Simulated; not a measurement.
**CaNiN: which magnetic order is lowest**

A self-consistent run ends on one state, which hangs on the start. Several orders of CaNiN are therefore started and their energies compared.

Method: LDA with U = 3.6 eV on Ni d; plane-wave spin-polarised DFT, collinear, default PAW files, self-consistent single point.

## Step 1: The starting structure

Symmetry: P4_2/mmc, No. 131, tetragonal system. The conventional cell has a = 3.581 Å, b = 3.581 Å, c = 7.010 Å, α = 90.00°, β = 90.00°, γ = 90.00°. Nearest to Ca lie 4 N at 2.51 Å. Ni has 2 N at 1.79 Å nearest. Nearest to N lie 2 Ni at 1.79 Å and 4 Ca at 2.51 Å. Farther neighbours and most contacts between anions are not listed.

## Step 2: Start 1: ferro ++

The first start has every moment pointing the same way.

input.yaml

```yaml
crystal:
  lattice:
    - [3.5809, 0.0, 0.0]
    - [0.0, 3.5809, 0.0]
    - [0.0, 0.0, 7.0096]
  atoms:
    - { symbol: Ca, position: [0.0, 0.0, 0.25] }
    - { symbol: Ca, position: [0.0, 0.0, 0.75] }
    - { symbol: Ni, position: [0.5, 0.5, 0.0], spin: 2.0 }
    - { symbol: Ni, position: [0.5, 0.5, 0.5], spin: 2.0 }
    - { symbol: "N", position: [0.0, 0.5, 0.0] }
    - { symbol: "N", position: [0.5, 0.0, 0.5] }
magnetization:
  spin_polarized: true
kpoints:
  mp_grid: { grid: [8, 8, 6] }
hamiltonian:
  xc: lda
  hubbard:
    sites: [{ species: Ni, l: d, u_eff: 3.6 }]
    projectors: ortho-atomic
scf:
  occupations: { method: fermi_dirac, width: 0.1 }
checkpoint:
  write: ground.run
  compress: false
  write_wavefunctions: false
  write_every: 100000
```

The run is started by

```sh
> dft run input.yaml --threads 4 --pin off --max-ram 8192MiB --backend cpu --events-out ev --progress --plain --runs-dir out
```

Numbers of over 12 decimals in the logs are rounded to 6 here.

The program printed:

```text
Engine: dft, aarch64-unknown-linux-gnu
Pseudopotentials: kind: paw
Pseudopotential: Ca, paw, valence charge 10, recommended cutoff 420 eV (normal), Ca.paw
Pseudopotential: Ni, paw, valence charge 18, recommended cutoff 420 eV (normal), Ni.paw
Pseudopotential: N, paw, valence charge 5, recommended cutoff 420 eV (normal), N.paw
Functional definition: SPW92
  exchange = slater_x
  correlation = pw_c
Crystal: 6 atoms, lattice volume = 89.883 Å³
Basis set: ecut = 420 eV, 1747 PW (Γ)
Bands: 42, of which v1, the nominal top of the filled ones, is band 33 counted from 1 (32 counted from 0)
Symmetry: 16 space group operations
Space group: P42/mmc (ITA 131), of the structure as read, at distance tolerance 4.5e-5 Å
Magnetic group: BNS 131.435 (UNI 1095), of the structure as read, at distance tolerance 4.5e-5 Å
k-points: 60 of 384
Non-local potential: Ca, projectors of the file, l = 0: 3, l = 1: 2, l = 2: 2
Non-local potential: Ni, projectors of the file, l = 0: 3, l = 1: 2, l = 2: 3, l = 3: 1
Non-local potential: N, projectors of the file, l = 0: 2, l = 1: 2, l = 2: 1
PAW form: soft (Blöchl's): semilocal exchange-correlation on the pseudo side does not see the compensation charge
PAW frozen core: Ca, regenerated for the run's functional, and the local potential with it (the file was generated under x = pbe(κ = 0.804, μ = 0.219515), c = pbe(β = 0.066725))
PAW frozen core: Ni, regenerated for the run's functional, and the local potential with it (the file was generated under x = pbe(κ = 0.804, μ = 0.219515), c = pbe(β = 0.066725))
PAW frozen core: N, regenerated for the run's functional, and the local potential with it (the file was generated under x = pbe(κ = 0.804, μ = 0.219515), c = pbe(β = 0.066725))
PAW one-centre angular grid: Ca, 110 points (default); XC on 64 Gauss nodes
PAW one-centre angular grid: Ni, 590 points (default); XC on 64 Gauss nodes
PAW one-centre angular grid: N, 110 points (default); XC on 64 Gauss nodes
Initial density: superposition of atomic densities (chi_scale 0.1, normalization cell, long waves kept (reshape's long-wave potential 0.00 eV rms))
Starting moments: Σ|m| = 4 μB on 2 of 6 sites
Initial wavefunctions: pseudopotential atomic-orbital guess
Functional: x = slater, c = lda
SCF iter   1: F=—  HF=-15840.033068 eV  |F-HF|=—  |Δ(HF+E_count)|=         —  Δρ=7.11e-2 (↑6.19e-2 ↓7.11e-2)  dr2=2.29e0  dr2_m=2.73e0  M=1.990 μB ∫|m|=2.673 μB  β_m=0.30  ethr=3.10e-3  ⟨swp⟩=8.9  Hψ=23743  notcnv=0  defer=1
preconditioner: auto → Kerker (q_TF=auto, 2.591 Å⁻¹)  [metal: Δε(μ)=0.018 eV  Ē_g=12.192 eV  σ=0.100 eV  W_gap=0.04  n_scr=28 (ndim 8)  ℏωp=26.6 eV  f_vac=0.000  D(μ)=2.17/eV (n_scr^D=16)]
spin=Collinear: Kerker preconditioning applied to the charge; magnetization (m = ρ↑ − ρ↓) channel mixes plain (no charge-response kernel on spin).
SCF iter   2: F=—  HF=-15840.388360 eV  |F-HF|=—  |Δ(HF+E_count)|=   3.55e-1  Δρ=6.40e-2 (↑4.34e-2 ↓6.40e-2)  dr2=1.36e0  dr2_m=1.95e0  M=1.943 μB ∫|m|=2.473 μB  β_m=0.30  ethr=3.10e-3  ⟨swp⟩=2.3  Hψ=6906  notcnv=0  defer=131
SCF iter   3: F=—  HF=-15840.502133 eV  |F-HF|=—  |Δ(HF+E_count)|=   1.14e-1  Δρ=4.00e-2 (↑4.00e-2 ↓3.69e-2)  dr2=4.23e-1  dr2_m=1.09e0  M=1.923 μB ∫|m|=2.431 μB  β_m=0.30  ethr=2.07e-3  ⟨swp⟩=3.5  Hψ=8365  notcnv=0  defer=131
SCF iter   4: F=—  HF=-15840.608432 eV  |F-HF|=—  |Δ(HF+E_count)|=   1.06e-1  Δρ=3.26e-2 (↑3.09e-2 ↓3.26e-2)  dr2=1.05e-1  dr2_m=8.11e-1  M=1.846 μB ∫|m|=2.287 μB  β_m=0.30  ethr=6.41e-4  ⟨swp⟩=3.3  Hψ=9849  notcnv=0  defer=156
SCF iter   5: F=—  HF=-15840.729774 eV  |F-HF|=—  |Δ(HF+E_count)|=   1.21e-1  Δρ=2.93e-2 (↑2.47e-2 ↓2.93e-2)  dr2=4.80e-2  dr2_m=5.89e-1  M=1.754 μB ∫|m|=2.157 μB  β_m=0.30  ethr=1.59e-4  ⟨swp⟩=2.3  Hψ=7210  notcnv=0  defer=158
SCF iter   6: F=—  HF=-15840.813984 eV  |F-HF|=—  |Δ(HF+E_count)|=   8.42e-2  Δρ=2.37e-2 (↑2.37e-2 ↓1.74e-2)  dr2=2.18e-2  dr2_m=3.46e-1  M=1.714 μB ∫|m|=2.099 μB  β_m=0.30  ethr=7.27e-5  ⟨swp⟩=2.0  Hψ=7278  notcnv=0  defer=158
SCF iter   7: F=—  HF=-15840.861949 eV  |F-HF|=—  |Δ(HF+E_count)|=   4.80e-2  Δρ=1.82e-2 (↑1.82e-2 ↓1.75e-2)  dr2=8.43e-4  dr2_m=2.61e-1  M=1.649 μB ∫|m|=2.002 μB  β_m=0.30  ethr=3.30e-5  ⟨swp⟩=1.5  Hψ=6248  notcnv=0  defer=156
SCF iter   8: F=—  HF=-15840.894272 eV  |F-HF|=—  |Δ(HF+E_count)|=   3.23e-2  Δρ=1.59e-2 (↑1.49e-2 ↓1.59e-2)  dr2=2.01e-3  dr2_m=1.95e-1  M=1.589 μB ∫|m|=1.916 μB  β_m=0.30  ethr=1.28e-6  ⟨swp⟩=2.0  Hψ=8700  notcnv=0  defer=156
SCF iter   9: F=—  HF=-15840.915737 eV  |F-HF|=—  |Δ(HF+E_count)|=   2.15e-2  Δρ=1.34e-2 (↑1.28e-2 ↓1.34e-2)  dr2=7.82e-4  dr2_m=1.40e-1  M=1.538 μB ∫|m|=1.845 μB  β_m=0.30  ethr=1.28e-6  ⟨swp⟩=2.0  Hψ=8599  notcnv=0  defer=157
Mixer restart at iter 9: flushing history
spin-set hold released at iteration 9 (site moments contracting): the magnetisation degrees of freedom join the quasi-Newton model from the next iteration; the mixer history was flushed
[...]
SCF 1 converged in 22 iterations: F = -15841.009994 eV  dr2 = 7.04e-9
  greatest PAW one-centre occupation: 1.002 electrons in one spin orbital (limit 2), on the Ni atom at site 3 (counted from 0), in its partial waves of l = 1
Symmetry: 1 space group operations
k-points: 196 of 384 (time reversal used)
[...]
preconditioner: auto → Kerker (q_TF=auto, 2.591 Å⁻¹)  [metal: Δε(μ)=0.020 eV  Ē_g=12.196 eV  σ=0.100 eV  W_gap=0.05  n_scr=28 (ndim 8)  ℏωp=26.6 eV  f_vac=0.000  D(μ)=2.19/eV (n_scr^D=16)]
spin=Collinear: Kerker preconditioning applied to the charge; magnetization (m = ρ↑ − ρ↓) channel mixes plain (no charge-response kernel on spin).
[...]
SCF iter  19: F=—  HF=-15841.009994 eV  |F-HF|=—  |Δ(HF+E_count)|=   8.66e-8  Δρ=1.32e-5 (↑1.32e-5 ↓1.18e-5)  dr2=2.80e-7  dr2_m=3.59e-8  M=0.524 μB ∫|m|=0.593 μB  β_m=0.82  ethr=5.88e-9  ⟨swp⟩=1.7  Hψ=17114  notcnv=0  defer=496
SCF iter  20: F=—  HF=-15841.009994 eV  |F-HF|=—  |Δ(HF+E_count)|=   1.46e-8  Δρ=1.25e-5 (↑1.02e-5 ↓1.25e-5)  dr2=2.82e-7  dr2_m=2.13e-8  M=0.524 μB ∫|m|=0.593 μB  β_m=0.91  ethr=4.24e-10  ⟨swp⟩=2.0  Hψ=28443  notcnv=0  defer=496
SCF iter  21: F=—  HF=-15841.009994 eV  |F-HF|=—  |Δ(HF+E_count)|=   1.53e-9  Δρ=1.45e-5 (↑1.45e-5 ↓7.27e-6)  dr2=3.92e-7  dr2_m=1.30e-8  M=0.523 μB ∫|m|=0.593 μB  β_m=0.78  ethr=4.24e-10  ⟨swp⟩=2.0  Hψ=20609  notcnv=0  defer=496
iter 22 did not close the SCF: its close was put off for a magnetic moment that had not settled (scf_convergence_deferred on its scf_iter line)
SCF iter  22: F=-15841.009994 eV  HF=-15841.009994 eV  |F-HF|=2.52e-8  |Δ(HF+E_count)|=   1.19e-8  Δρ=4.75e-6 (↑3.49e-6 ↓4.75e-6)  dr2=3.04e-8  dr2_m=6.73e-9  M=0.523 μB ∫|m|=0.592 μB  β_m=0.81  ethr=1.52e-10  ⟨swp⟩=1.5  Hψ=39354  notcnv=0
iter 23 did not close the SCF: its close was put off for a magnetic moment that had not settled (scf_convergence_deferred on its scf_iter line)
SCF iter  23: F=-15841.009994 eV  HF=-15841.009994 eV  |F-HF|=5.01e-8  |Δ(HF+E_count)|=   1.77e-9  Δρ=5.62e-6 (↑5.62e-6 ↓3.08e-6)  dr2=5.15e-8  dr2_m=3.95e-9  M=0.523 μB ∫|m|=0.592 μB  β_m=0.87  ethr=4.60e-11  ⟨swp⟩=1.2  Hψ=40714  notcnv=0
iter 24 did not close the SCF: its close was put off for a magnetic moment that had not settled (scf_convergence_deferred on its scf_iter line)
SCF iter  24: F=-15841.009994 eV  HF=-15841.009994 eV  |F-HF|=1.44e-8  |Δ(HF+E_count)|=  3.26e-10  Δρ=3.38e-6 (↑3.38e-6 ↓2.04e-6)  dr2=1.69e-8  dr2_m=2.68e-9  M=0.523 μB ∫|m|=0.592 μB  β_m=0.84  ethr=4.60e-11  ⟨swp⟩=1.0  Hψ=40255  notcnv=0
SCF iter  25: F=-15841.009994 eV  HF=-15841.009994 eV  |F-HF|=2.27e-8  |Δ(HF+E_count)|=   2.35e-9  Δρ=2.95e-6 (↑2.95e-6 ↓2.71e-6)  dr2=2.38e-8  dr2_m=3.29e-10  M=0.523 μB ∫|m|=0.592 μB  ethr=2.56e-11  ⟨swp⟩=1.1  Hψ=40399  notcnv=0
SCF 2 converged in 25 iterations: F = -15841.009994 eV  dr2 = 2.38e-8
an SCF from ferromagnetic starting moments (0.00, 0.00, 2.00, 2.00, 0.00, 0.00 Bohr magnetons, atom by atom) closed no lower than the state that the run had reached (+0.00 meV in free energy), which stands; the SCF set out from the atoms and, under a Hubbard term, can stand on another filling of the shells than the run's state, so that by this SCF it is not known whether that order lies lower
SCF converged after 22 iterations
Magnetization: 0.5234 μB (33.2617 up, 32.7383 down)
Absolute magnetization: 0.5940 μB (∫|ρ↑−ρ↓|, with the PAW one-centre terms)
Spin contamination: 0.0076 ħ² per cell (⟨S²⟩ above its minimum at these occupations)
Per-site moments (μB) at R_I (Å): [(0.00293498, 1.033444), (0.00293498, 1.033444), (0.181852, 0.738561), (0.181852, 0.738561), (0.057751, 0.738561), (0.057751, 0.738561)]
Free energy (F): -15841.009994 eV
Harris-Foulkes:  -15841.009994 eV  (|F-HF|=6.82e-9)
Internal energy: -15840.918575 eV  (E = F + TS)
E sigma→0 (E₀):  -15840.964284 eV
Entropy (-TS):   -0.091419 eV (-15.237 meV/atom)
Fermi energy:    9.792532 eV
--- Per-component energies (eV) ---
  E_band       = -1056.440048
  E_kinetic    = 1381.841946
  E_local      = -11081.752936  (includes V_loc(G=0)·N_el)
  E_nonlocal   = 1510.977215
  E_hartree    = 4548.682963
  E_xc         = -557.570778
  E_vxc        = -709.746564  (∫ρ·V_xc dr)
  E_hubbard    = 3.261211  (on-site DFT+U / exact-exchange correction)
  E_vhub       = -25.602079  (the Hubbard potential's part of the band-sum identity)
  E_paw        = -4998.171774  (= ΣΔE_a)
  E_vpaw       = -1229.534210  (= ΣTr[D̂ρ^β])
  E_aug_tail   = 0.001014  (compensation charges beyond the density's cutoff)
  E_ewald      = -6649.782095
  E_core_change = 1.594661  (= ΣΔE_core)
  E_smearing   = -0.091419  (= −TS)
  E_closure    = -0.000000  (closes the sum)
  Σ components = -15841.009994   (vs F -15841.009994, Δ=0.00e0)
Occupation matrices written to <dir>
```

The job ended after 83 s (4 threads of Arm Neoverse V2, shared host; peak memory 1.3 GiB).

Site moment by atom:

```
atom  site moment (μB)
 Ca1             0.003
 Ca2             0.003
 Ni3             0.182
 Ni4             0.182
  N5             0.058
  N6             0.058
```

The run ends ferromagnetic, with moments up to 0.182 μB.

## Step 3: Order 2, typed as antiferro +−

Opposed moments come next; the k mesh has the same density, so that energies compare.

The shells start from the occupation matrices of the lowest run so far, in the hope that the orders share one orbital state.

input.yaml

```yaml
crystal:
  lattice:
    - [3.5809, 0.0, 0.0]
    - [0.0, 3.5809, 0.0]
    - [0.0, 0.0, 7.0096]
  atoms:
    - { symbol: Ca, position: [0.0, 0.0, 0.25] }
    - { symbol: Ca, position: [0.0, 0.0, 0.75] }
    - { symbol: Ni, position: [0.5, 0.5, 0.0], spin: 2.0 }
    - { symbol: Ni, position: [0.5, 0.5, 0.5], spin: -2.0 }
    - { symbol: "N", position: [0.0, 0.5, 0.0] }
    - { symbol: "N", position: [0.5, 0.0, 0.5] }
magnetization:
  spin_polarized: true
kpoints:
  mp_grid: { grid: [8, 8, 6] }
hamiltonian:
  xc: lda
  hubbard:
    occupation_matrices:
      a2_more:
        matrix:
          - [0.9354, 0.0, 0.0, 0.0701, 0.0]
          - [0.0, 0.912, 0.0, 0.0, 0.0]
          - [0.0, 0.0, 0.9751, 0.0, 0.0]
          - [0.0701, 0.0, 0.0, 0.8543, 0.0]
          - [0.0, 0.0, 0.0, 0.0, 0.8716]
      a2_less:
        matrix:
          - [0.9293, 0.0, 0.0, 0.0752, 0.0]
          - [0.0, 0.8012, 0.0, 0.0, 0.0]
          - [0.0, 0.0, 0.9727, 0.0, 0.0]
          - [0.0752, 0.0, 0.0, 0.8443, 0.0]
          - [0.0, 0.0, 0.0, 0.0, 0.8275]
      a3_more:
        matrix:
          - [0.9354, 0.0, 0.0, -0.0701, 0.0]
          - [0.0, 0.9751, 0.0, 0.0, 0.0]
          - [0.0, 0.0, 0.912, 0.0, 0.0]
          - [-0.0701, 0.0, 0.0, 0.8543, 0.0]
          - [0.0, 0.0, 0.0, 0.0, 0.8716]
      a3_less:
        matrix:
          - [0.9293, 0.0, 0.0, -0.0752, 0.0]
          - [0.0, 0.9727, 0.0, 0.0, 0.0]
          - [0.0, 0.0, 0.8012, 0.0, 0.0]
          - [-0.0752, 0.0, 0.0, 0.8443, 0.0]
          - [0.0, 0.0, 0.0, 0.0, 0.8275]
    sites:
      - { site: 2, l: d, u_eff: 3.6, starting_ns: [{ spin: up, occupation_matrix: a2_more }, { spin: down, occupation_matrix: a2_less }] }
      - { site: 3, l: d, u_eff: 3.6, starting_ns: [{ spin: up, occupation_matrix: a3_less }, { spin: down, occupation_matrix: a3_more }] }
    projectors: ortho-atomic
scf:
  occupations: { method: fermi_dirac, width: 0.1 }
  lower_state_search: "off"
checkpoint:
  write: ground.run
  compress: false
  write_wavefunctions: false
  write_every: 100000
```

The program printed:

```text
[...]
Crystal: 6 atoms, lattice volume = 89.883 Å³
Basis set: ecut = 420 eV, 1747 PW (Γ)
Bands: 42, of which v1, the nominal top of the filled ones, is band 33 counted from 1 (32 counted from 0)
Symmetry: 8 space group operations
[...]
k-points: 100 of 384
[...]
Starting moments: Σ|m| = 4 μB on 2 of 6 sites
Starting magnetic order: altermagnet, d-wave, planar spin-momentum locking; spin-degenerate planes through Γ normal to [1 -1 0], [1 1 0] of the run's lattice
[...]
SCF iter   1: F=—  HF=-15840.990214 eV  |F-HF|=—  |Δ(HF+E_count)|=         —  Δρ=9.10e-2 (↑9.10e-2 ↓9.10e-2)  dr2=2.72e0  dr2_m=5.74e0  M=-0.000 μB ∫|m|=1.786 μB  β_m=0.30  ethr=3.10e-3  ⟨swp⟩=8.3  Hψ=38627  notcnv=0  defer=94
[...]
SCF iter  23: F=-15841.009139 eV  HF=-15841.009139 eV  |F-HF|=5.50e-9  |Δ(HF+E_count)|=   1.20e-8  Δρ=1.47e-6 (↑1.13e-6 ↓1.47e-6)  dr2=7.79e-9  dr2_m=9.45e-11  M=0.000 μB ∫|m|=0.573 μB  ethr=1.52e-10  ⟨swp⟩=2.1  Hψ=15768  notcnv=0
SCF 1 converged in 23 iterations: F = -15841.009139 eV  dr2 = 7.79e-9
[...]
SCF converged after 23 iterations
Magnetization: 0.0001 μB (33.0000 up, 33.0000 down)
Absolute magnetization: 0.5741 μB (∫|ρ↑−ρ↓|, with the PAW one-centre terms)
[...]
Per-site moments (μB) at R_I (Å): [(1.7115261445532415e-7, 1.033444), (1.7115261448356222e-7, 1.033444), (0.175829, 0.738561), (-0.175792, 0.738561), (0.056019, 0.738561), (-0.056007, 0.738561)]
Free energy (F): -15841.009139 eV
[...]
Internal energy: -15840.916347 eV  (E = F + TS)
E sigma→0 (E₀):  -15840.962743 eV
Entropy (-TS):   -0.092791 eV (-15.465 meV/atom)
Fermi energy:    9.800019 eV
[...]
--- Specified on-site occupations, and those of the state reported ---
  electrons in the specified blocks: 17.8468 specified, 17.8475 found
  site 2 (l=d) ↓: largest change of an orbital's occupation 0.0036; electrons 4.3750 specified, 4.3778 found; spectral distance 0.0055
  site 3 (l=d) ↑: largest change of an orbital's occupation 0.0036; electrons 4.3750 specified, 4.3779 found; spectral distance 0.0055
[...]
Occupation matrices written to <dir>
```

The job ended after 16 s (4 threads; peak memory 0.84 GiB; 61 s of CPU time).

Site moment by atom:

```
atom  site moment (μB)
 Ca1             0.000
 Ca2             0.000
 Ni3             0.176
 Ni4            -0.176
  N5             0.056
  N6            -0.056
```

The run ends antiferromagnetic, with moments up to 0.176 μB, 0.143 meV an atom above the first run in free energy.

## Step 4: Order 3, typed as antiferro q=(1/2,1/2,0) +−−+

Wavevectors q are in fractions of the reciprocal vectors of the first cell as typed.

To compare like with like, the orbital state of the lowest run so far is carried over.

The cell is doubled to 12 atoms to hold this order.

input.yaml: that of step 3 with these lines changed.

```diff
@@ -2,4 +2,4 @@
   lattice:
-    - [3.5809, 0.0, 0.0]
-    - [0.0, 3.5809, 0.0]
+    - [7.1618, 0.0, 0.0]
+    - [3.5809, 3.5809, 0.0]
     - [0.0, 0.0, 7.0096]
@@ -7,7 +7,13 @@
     - { symbol: Ca, position: [0.0, 0.0, 0.25] }
+    - { symbol: Ca, position: [0.5, 0.0, 0.25] }
     - { symbol: Ca, position: [0.0, 0.0, 0.75] }
-    - { symbol: Ni, position: [0.5, 0.5, 0.0], spin: 2.0 }
-    - { symbol: Ni, position: [0.5, 0.5, 0.5], spin: -2.0 }
-    - { symbol: "N", position: [0.0, 0.5, 0.0] }
-    - { symbol: "N", position: [0.5, 0.0, 0.5] }
+    - { symbol: Ca, position: [0.5, 0.0, 0.75] }
+    - { symbol: Ni, position: [0.0, 0.5, 0.0], spin: 2.0 }
+    - { symbol: Ni, position: [0.5, 0.5, 0.0], spin: -2.0 }
+    - { symbol: Ni, position: [0.0, 0.5, 0.5], spin: -2.0 }
+    - { symbol: Ni, position: [0.5, 0.5, 0.5], spin: 2.0 }
+    - { symbol: "N", position: [0.75, 0.5, 0.0] }
+    - { symbol: "N", position: [0.25, 0.5, 0.0] }
+    - { symbol: "N", position: [0.25, 0.0, 0.5] }
+    - { symbol: "N", position: [0.75, 0.0, 0.5] }
 magnetization:
@@ -15,3 +21,3 @@
 kpoints:
-  mp_grid: { grid: [8, 8, 6] }
+  mp_grid: { grid: [4, 8, 6] }
 hamiltonian:
@@ -49,4 +55,6 @@
     sites:
-      - { site: 2, l: d, u_eff: 3.6, starting_ns: [{ spin: up, occupation_matrix: a2_more }, { spin: down, occupation_matrix: a2_less }] }
-      - { site: 3, l: d, u_eff: 3.6, starting_ns: [{ spin: up, occupation_matrix: a3_less }, { spin: down, occupation_matrix: a3_more }] }
+      - { site: 4, l: d, u_eff: 3.6, starting_ns: [{ spin: up, occupation_matrix: a2_more }, { spin: down, occupation_matrix: a2_less }] }
+      - { site: 5, l: d, u_eff: 3.6, starting_ns: [{ spin: up, occupation_matrix: a2_less }, { spin: down, occupation_matrix: a2_more }] }
+      - { site: 6, l: d, u_eff: 3.6, starting_ns: [{ spin: up, occupation_matrix: a3_less }, { spin: down, occupation_matrix: a3_more }] }
+      - { site: 7, l: d, u_eff: 3.6, starting_ns: [{ spin: up, occupation_matrix: a3_more }, { spin: down, occupation_matrix: a3_less }] }
     projectors: ortho-atomic
```

The program printed:

```text
[...]
Crystal: 12 atoms, lattice volume = 179.766 Å³
Basis set: ecut = 420 eV, 3523 PW (Γ)
Bands: 84, of which v1, the nominal top of the filled ones, is band 66 counted from 1 (65 counted from 0)
Symmetry: 16 space group operations
[...]
k-points: 36 of 192
[...]
Starting moments: Σ|m| = 8 μB on 4 of 12 sites
[...]
Free energy (F): -31682.014104 eV
[...]
Internal energy: -31681.801098 eV  (E = F + TS)
E sigma→0 (E₀):  -31681.907601 eV
Entropy (-TS):   -0.213006 eV (-17.750 meV/atom)
Fermi energy:    9.807292 eV
[...]
--- Specified on-site occupations, and those of the state reported ---
  electrons in the specified blocks: 35.6936 specified, 35.7053 found
[...]
Occupation matrices written to <dir>
[key lines of the parts left out:]
SCF converged after 19 iterations
Magnetization: 0.0000 μB (66.0000 up, 66.0000 down)
```

Wall time 15 s (4 threads); peak memory 1.3 GiB.

The site moment vanishes on all atoms.

The run ends non-magnetic by the rule used here (no moment over 0.15 μB; the largest is 0.000), 0.490 meV an atom above the first run in free energy.

(Part 1 of 3 ends here.)

[Logs and program files are shortened in this print: banners, set-up blocks, solver, clock and traceback lines can be left out without a mark of their own.]

[Logs are printed without paths, hosts, clocks, repeated set-up lines and the standing remarks that a program may print on its own settings, such as how far it seeks lower states.]

[Hosts, paths, dates, database ids (printed as entryN), source tags and the programs' standing remarks are cut or masked in the printed files.]

[Where a cell is said to come from a database of computed structures, the database is the Materials Project.]
